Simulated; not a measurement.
**C_Si (0) in a 64-atom cell of Si (Fd-3m)**

How does the lattice of Si (Fd-3m) respond to C_Si at charge 0, and which states lie at the filling edge? The model is a cell of 64 host atoms with 1 Si taken out and 1 C put in.

Main program and level: unnamed code; plane-wave PAW DFT, PBE; relaxation and single points of a defect supercell.

### Step 1. Set-up

The cell holds 64 atoms: 63 Si and 1 C. Its edges and angles: a = 10.940 Å, b = 10.940 Å, c = 10.940 Å, α = 90.0°, β = 90.0°, γ = 90.0°. It derives from Si (space group Fd-3m). Nearest the centre at fractional (0.500, 0.500, 0.500): C57 at 0.00 Å, Si16 at 2.37 Å, Si38 at 2.37 Å, Si23 at 2.37 Å, Si61 at 2.37 Å, Si28 at 3.87 Å, Si19 at 3.87 Å, Si12 at 3.87 Å.

Coordinates:

```xyz
64
Lattice="10.9396 0.0000 0.0000 0.0000 10.9396 0.0000 0.0000 0.0000 10.9396" Properties=species:S:1:pos:R:3 pbc="T T T"
Si    0.0000    0.0000    0.0000
Si    0.0000    2.7349    2.7349
Si    2.7349    0.0000    2.7349
Si    2.7349    2.7349    0.0000
Si    1.3675    1.3675    1.3675
Si    1.3675    4.1024    4.1024
Si    4.1024    1.3675    4.1024
Si    4.1024    4.1024    1.3675
Si    0.0000    0.0000    5.4698
Si    0.0000    2.7349    8.2047
Si    2.7349    0.0000    8.2047
Si    2.7349    2.7349    5.4698
Si    1.3675    1.3675    6.8373
Si    1.3675    4.1024    9.5722
Si    4.1024    1.3675    9.5722
Si    4.1024    4.1024    6.8373
Si    0.0000    5.4698    0.0000
Si    0.0000    8.2047    2.7349
Si    2.7349    5.4698    2.7349
Si    2.7349    8.2047    0.0000
Si    1.3675    6.8373    1.3675
Si    1.3675    9.5722    4.1024
Si    4.1024    6.8373    4.1024
Si    4.1024    9.5722    1.3675
Si    0.0000    5.4698    5.4698
Si    0.0000    8.2047    8.2047
Si    2.7349    5.4698    8.2047
Si    2.7349    8.2047    5.4698
Si    1.3675    6.8373    6.8373
Si    1.3675    9.5722    9.5722
Si    4.1024    6.8373    9.5722
Si    4.1024    9.5722    6.8373
Si    5.4698    0.0000    0.0000
Si    5.4698    2.7349    2.7349
Si    8.2047    0.0000    2.7349
Si    8.2047    2.7349    0.0000
Si    6.8373    1.3675    1.3675
Si    6.8373    4.1024    4.1024
Si    9.5722    1.3675    4.1024
Si    9.5722    4.1024    1.3675
Si    5.4698    0.0000    5.4698
Si    5.4698    2.7349    8.2047
Si    8.2047    0.0000    8.2047
Si    8.2047    2.7349    5.4698
Si    6.8373    1.3675    6.8373
Si    6.8373    4.1024    9.5722
Si    9.5722    1.3675    9.5722
Si    9.5722    4.1024    6.8373
Si    5.4698    5.4698    0.0000
Si    5.4698    8.2047    2.7349
Si    8.2047    5.4698    2.7349
Si    8.2047    8.2047    0.0000
Si    6.8373    6.8373    1.3675
Si    6.8373    9.5722    4.1024
Si    9.5722    6.8373    4.1024
Si    9.5722    9.5722    1.3675
C     5.4698    5.4698    5.4698
Si    5.4698    8.2047    8.2047
Si    8.2047    5.4698    8.2047
Si    8.2047    8.2047    5.4698
Si    6.8373    6.8373    6.8373
Si    6.8373    9.5722    9.5722
Si    9.5722    6.8373    9.5722
Si    9.5722    9.5722    6.8373
```

Known beforehand: the electronic dielectric constant, 12.98, and the static one, 12.98, from a response run on this crystal (DFPT, PBE) at that run's own cell.

The cell's shortest repeat is 10.9 Å.

### Step 2. Relaxing the atoms, PBE

Random displacements of about 0.05 Å break the site symmetry at the start, so that the relaxation can reach a distorted minimum if there is one. Forces are taken at the zone centre alone.

File q0.relax_smeared/input.yaml:

```yaml
crystal:
  lattice:
    - [5.46982097, 0.0, 0.0]
    - [0.0, 5.46982097, 0.0]
    - [0.0, 0.0, 5.46982097]
  atoms:
    - { symbol: Si, position: [0.0, 0.0, 0.0] }
    - { symbol: Si, position: [0.0, 0.5, 0.5] }
    - { symbol: Si, position: [0.5, 0.0, 0.5] }
    - { symbol: Si, position: [0.5, 0.5, 0.0] }
    - { symbol: Si, position: [0.25, 0.25, 0.25] }
    - { symbol: Si, position: [0.25, 0.75, 0.75] }
    - { symbol: Si, position: [0.75, 0.25, 0.75] }
    - { symbol: Si, position: [0.75, 0.75, 0.25] }
  supercell: [2, 2, 2]
  defects: [{ substitution: { at: 56, symbol: C } }]
basis:
  ecutwfc: 420
  xc_grid: 2
hamiltonian:
  xc: pbe
kpoints:
  mp_grid: { grid: [1, 1, 1] }
scf:
  occupations: { method: fermi_dirac, width: 0.01 }
  max_iter: 60
output:
  forces: true
  charged_corrections: { epsilon: 12.98, static_epsilon: 12.98 }
relax:
  f_tol: 0.01
  max_steps: 80
  random_displacement: { amplitude: 0.05, seed: 557 }
checkpoint:
  write: "../q0.relax_smeared.run"
  compress: false
  write_wavefunctions: true
  write_every: 100000
```

Command:

```sh
dft run input.yaml --threads 4 --pin off --max-ram 8478MiB --backend cpu --events-out ev --progress --plain --runs-dir out
```

Numbers of over 12 decimals in the logs are rounded to 6 here.

Output:

```text
[... repeated set-up lines and file paths are left out, and long positions are rounded to six places ...]
Engine: dft, aarch64-unknown-linux-gnu
Pseudopotentials: kind: paw
Pseudopotential: Si, paw, valence charge 4, recommended cutoff 420 eV (normal), Si.paw
Pseudopotential: C, paw, valence charge 4, recommended cutoff 420 eV (normal), C.paw
Functional definition: PBE
  parameter kappa = 0.804
  parameter beta = 0.066725
  exchange = pbe_x(kappa = kappa, mu = beta*pi^2/3)
  correlation = pbe_c(beta = beta)
Crystal: 64 atoms, lattice volume = 1309.210 Å³
Basis set: ecut = 420 eV, 25677 PW (Γ), exchange–correlation on 150×150×150 points (8 copies of the dense FFT grid, shifted against one another)
Bands: 192, of which v1, the nominal top of the filled ones, is band 128 counted from 1 (127 counted from 0)
Symmetry: 1 space group operations
k-points: 1
Non-local potential: Si, projectors of the file, l = 0: 2, l = 1: 2, l = 2: 2
Non-local potential: C, projectors of the file, l = 0: 2, l = 1: 2, l = 2: 1
PAW form: soft (Blöchl's): semilocal exchange-correlation on the pseudo side does not see the compensation charge
PAW one-centre angular grid: Si, 110 points (default); XC on 64 Gauss nodes
PAW one-centre angular grid: C, 110 points (default); XC on 64 Gauss nodes
Initial density: superposition of atomic densities (neutral atoms: chi_scale 0, normalization atom), corrected by the library's trained network
Initial wavefunctions: pseudopotential atomic-orbital guess
Functional: x = pbe(κ = 0.804, μ = 0.219515), c = pbe(β = 0.066725)
SCF iter   1: F=—  HF=-40295.799538 eV  |F-HF|=—  |Δ(HF+E_count)|=         —  Δρ=2.06e-3  dr2=9.16e-2  ethr=1.77e-3  ⟨swp⟩=6.0  Hψ=884  notcnv=0  defer=45
preconditioner: auto → Resta (q_TF=auto, 2.079 Å⁻¹)  ε∞=5.4  [insulator: Δε(μ)=0.484 eV  Ē_g=7.863 eV  σ=0.010 eV  W_gap=1.00  n_scr=202 (ndim 8)  ℏωp=16.4 eV  f_vac=0.000  D(μ)=0.00/eV (n_scr^D=0)  ε∞_Penn≈5.4]
SCF iter   2: F=—  HF=-40295.787306 eV  |F-HF|=—  |Δ(HF+E_count)|=   1.22e-2  Δρ=1.27e-3  dr2=3.62e-2  ethr=3.58e-5  ⟨swp⟩=2.0  Hψ=231  notcnv=0  defer=55
SCF iter   3: F=—  HF=-40295.781081 eV  |F-HF|=—  |Δ(HF+E_count)|=   6.22e-3  Δρ=2.22e-4  dr2=5.27e-4  ethr=1.41e-5  ⟨swp⟩=2.0  Hψ=228  notcnv=0  defer=57
SCF iter   4: F=—  HF=-40295.780986 eV  |F-HF|=—  |Δ(HF+E_count)|=   9.43e-5  Δρ=5.90e-5  dr2=8.72e-5  ethr=2.06e-7  ⟨swp⟩=2.0  Hψ=263  notcnv=0  defer=57
iter 5 did not close the SCF: its close was put off for the readings that it lacked (scf_convergence_deferred on its scf_iter line)
SCF iter   5: F=-40295.781085 eV  HF=-40295.781083 eV  |F-HF|=2.32e-6  |Δ(HF+E_count)|=   9.63e-5  Δρ=8.95e-6  dr2=1.66e-6  ethr=3.41e-8  ⟨swp⟩=2.0  Hψ=263  notcnv=0  defer=57
SCF iter   6: F=-40295.781086 eV  HF=-40295.781086 eV  |F-HF|=9.56e-8  |Δ(HF+E_count)|=   3.09e-6  Δρ=2.05e-6  dr2=7.35e-8  ethr=6.49e-10  ⟨swp⟩=2.0  Hψ=579  notcnv=0
SCF 1 converged in 6 iterations: F = -40295.781086 eV  dr2 = 7.35e-8
  greatest PAW one-centre occupation: 0.640 electrons in one spin orbital (limit 2), on the C atom at site 56 (counted from 0), in its partial waves of l = 0
relax step   1: F+E_penalty+E_count = -40295.78108591 eV  Δ(F+E_penalty+E_count) = +0.000e0 eV  max|allowed force component| = 2.101e0 eV/Å  Δτ_max = 0.0000 Å  (6 SCF iters, dr2 threshold 2.50e-6 eV, accepted)
[... the SCF cycles and remarks between the steps are left out from here to the last step ...]
relax step   2: F+E_penalty+E_count = -40298.03257537 eV  Δ(F+E_penalty+E_count) = -2.251e0 eV  max|allowed force component| = 1.069e0 eV/Å  Δτ_max = 0.1949 Å  (6 SCF iters, dr2 threshold 1.00e-4 eV, accepted)
relax step   3: F+E_penalty+E_count = -40298.62555380 eV  Δ(F+E_penalty+E_count) = -5.930e-1 eV  max|allowed force component| = 4.951e-1 eV/Å  Δτ_max = 0.1031 Å  (5 SCF iters, dr2 threshold 7.14e-5 eV, accepted)
relax step   4: F+E_penalty+E_count = -40298.75287660 eV  Δ(F+E_penalty+E_count) = -1.273e-1 eV  max|allowed force component| = 1.854e-1 eV/Å  Δτ_max = 0.1051 Å  (5 SCF iters, dr2 threshold 5.26e-5 eV, accepted)
relax step   5: F+E_penalty+E_count = -40298.76473534 eV  Δ(F+E_penalty+E_count) = -1.186e-2 eV  max|allowed force component| = 5.845e-3 eV/Å  Δτ_max = 0.0226 Å  (5 SCF iters, dr2 threshold 4.82e-6 eV, accepted)
iter 1 solved again at ethr=2.79e-10 eV; its pass at ethr=3.10e-3 eV (dr2=7.15e-7 eV) is discarded
SCF iter   1: F=—  HF=-40298.764801 eV  |F-HF|=—  |Δ(HF+E_count)|=         —  Δρ=5.41e-6  dr2=7.22e-7  ethr=2.79e-10  ⟨swp⟩=1.0  Hψ=534  notcnv=0  defer=57
SCF iter   2: F=—  HF=-40298.764735 eV  |F-HF|=—  |Δ(HF+E_count)|=   6.55e-5  Δρ=3.41e-6  dr2=2.47e-7  ethr=2.79e-10  ⟨swp⟩=2.0  Hψ=263  notcnv=0  defer=57
SCF iter   3: F=-40298.764736 eV  HF=-40298.764736 eV  |F-HF|=1.09e-8  |Δ(HF+E_count)|=   1.33e-7  Δρ=1.23e-6  dr2=3.48e-8  ethr=3.91e-11  ⟨swp⟩=4.0  Hψ=523  notcnv=0
SCF 6 converged in 3 iterations: F = -40298.764736 eV  dr2 = 3.48e-8
relax step   6: F+E_penalty+E_count = -40298.76473559 eV  Δ(F+E_penalty+E_count) = -2.502e-7 eV  max|allowed force component| = 5.807e-3 eV/Å  Δτ_max = 0.0000 Å  (3 SCF iters, accepted)
NSCF: frozen V_eff on 1 k-points
the band table was solved once a step of the walk had ended and its energy, with any forces and stress, was formed, with the checks that follow a solve (1065 applications of the Hamiltonian). They found nothing against the state; [...]
SCF converged after 3 iterations
Free energy (F): -40298.764736 eV
Harris-Foulkes:  -40298.764736 eV  (|F-HF|=1.09e-8)
Internal energy: -40298.764736 eV  (E = F + TS)
E sigma→0 (E₀):  -40298.764736 eV
Fermi energy:    6.289182 eV
--- Per-component energies (eV) ---
  E_band       = 253.636280
  E_kinetic    = 2617.162020
  E_local      = -1961.931931  (includes V_loc(G=0)·N_el)
  E_nonlocal   = 1645.483339
  E_hartree    = 551.503763
  E_xc         = -3510.761593
  E_vxc        = -2986.600223  (∫ρ·V_xc dr)
  E_paw        = -32404.977294  (= ΣΔE_a)
  E_vpaw       = -163.484567  (= ΣTr[D̂ρ^β])
  E_aug_tail   = 0.000396  (compensation charges beyond the density's cutoff)
  E_ewald      = -7235.243436
  E_smearing   = -0.000000  (= −TS)
  E_closure    = -0.000000  (closes the sum)
  Σ components = -40298.764736   (vs F -40298.764736, Δ=0.00e0)
--- Forces (eV/Å), atoms counted from 1 ---
  atom   1  Si     0.00144371    -0.00111285    -0.00015017
  atom   2  Si    -0.00045389    -0.00034715    -0.00170273
  [... 9 atoms left out ...]
  atom  12  Si    -0.00434059    -0.00287191     0.00103229
  [... 3 atoms left out ...]
  atom  16  Si    -0.00419547    -0.00311178     0.00009214
  [... 2 atoms left out ...]
  atom  19  Si    -0.00403958    -0.00179826    -0.00229491
  [... 3 atoms left out ...]
  atom  23  Si    -0.00213501     0.00051437    -0.00177311
  [... 4 atoms left out ...]
  atom  28  Si    -0.00390054     0.00477700     0.00580687
  [... 9 atoms left out ...]
  atom  38  Si     0.00000958    -0.00329345     0.00060543
  [... 3 atoms left out ...]
  atom  42  Si     0.00249455    -0.00178423     0.00537792
  [... 1 atom left out ...]
  atom  44  Si     0.00391651    -0.00327012     0.00092572
  [... 12 atoms left out ...]
  atom  57  C     -0.00026661    -0.00095248     0.00062402
  [... 3 atoms left out ...]
  atom  61  Si     0.00129062    -0.00066181     0.00226012
  [... 3 atoms left out ...]
  max |Σ_I F_I| component: 5.55e-6 eV/Å
--- Band table (eV) ---
  k-point 0: bands = ["-6.6376", "-5.6098", "-4.7207", "-4.7205", [... 184 left out ...] "10.5751", "10.5751", "10.6705", "10.6706"]
--- Relaxed structure (6 steps of the walk, 6 accepted, 0 SCFs on fresh bases) ---
  F+E_penalty+E_count = -40298.76473559 eV   max|allowed force component| = 5.807e-3 eV/Å
  atoms:
    - { symbol: Si, position: [-0.000254, -0.000428, -0.000226] }
    - { symbol: Si, position: [-0.000668, 0.249743, 0.249985] }
    [... 9 atoms left out ...]
    - { symbol: Si, position: [0.255656, 0.255410, 0.499066] }
    [... 3 atoms left out ...]
    - { symbol: Si, position: [0.392419, 0.392188, 0.607155] }
    [... 2 atoms left out ...]
    - { symbol: Si, position: [0.255640, 0.498867, 0.255615] }
    [... 3 atoms left out ...]
    - { symbol: Si, position: [0.392415, 0.606965, 0.392356] }
    [... 4 atoms left out ...]
    - { symbol: Si, position: [0.255643, 0.743670, 0.500417] }
    [... 9 atoms left out ...]
    - { symbol: Si, position: [0.607149, 0.392236, 0.392373] }
    [... 3 atoms left out ...]
    - { symbol: Si, position: [0.500467, 0.255425, 0.743930] }
    [... 1 atom left out ...]
    - { symbol: Si, position: [0.743876, 0.255427, 0.500453] }
    [... 12 atoms left out ...]
    - { symbol: C, position: [0.499800, 0.499626, 0.499783] }
    [... 3 atoms left out ...]
    - { symbol: Si, position: [0.607240, 0.607005, 0.607163] }
    [... 3 atoms left out ...]
```

Run time: 32 s. Hardware: 4 threads of Arm Neoverse V1, shared host; peak memory 1.1 GiB; 1.9 min of CPU time.

Step by step:

```
step  energy less that of the first step (eV)  largest force component (eV/Å)
   1                                   0.0000                          2.1007
   2                                  -2.2515                          1.0686
   3                                  -2.8445                          0.4951
   4                                  -2.9718                          0.1854
   5                                  -2.9836                          0.0058
   6                                  -2.9836                          0.0058
```

The atoms that moved most (Å, from the sites as typed, ahead of the random displacement, the mean shift of all atoms taken out):

```
atom      dx      dy      dz  length
Si16   0.193   0.193  -0.193   0.334
Si38  -0.193   0.193   0.192   0.334
Si23   0.193  -0.193   0.192   0.334
Si61  -0.192  -0.192  -0.193   0.333
Si34  -0.008   0.065   0.064   0.092
Si28   0.064  -0.065   0.007   0.091
Si44  -0.065   0.064   0.007   0.091
Si51  -0.065   0.008   0.064   0.091
```

The largest force component ends at 0.0058 eV/Å, within the tolerance of 0.01 eV/Å. The energy fell by 2.98 eV, counted from the randomly displaced start.

Neighbours of C57 at the end:

```
atom  distance (Å)
Si38         2.035
Si23         2.035
Si16         2.035
Si61         2.035
Si28         3.776
Si51         3.777
Si58         3.777
Si34         3.777
Si44         3.777
Si50         3.777
Si60         3.777
Si59         3.777
Si27         3.777
Si19         3.777
Si42         3.778
Si12         3.778
```

(Continued in part 2 of 2.)

[Logs are printed without paths, hosts, clocks, repeated set-up lines and the standing remarks that a program may print on its own settings, such as how far it seeks lower states.]

[Hosts, paths, dates, database ids (printed as entryN), source tags and the programs' standing remarks are cut or masked in the printed files.]

[A defect's name tells the site on which it was built; relaxed atoms can leave that site.]

[For some hosts the program warned that the k-mesh of the response run may be too coarse for force constants and the static dielectric constant; such warnings are not shown here.]
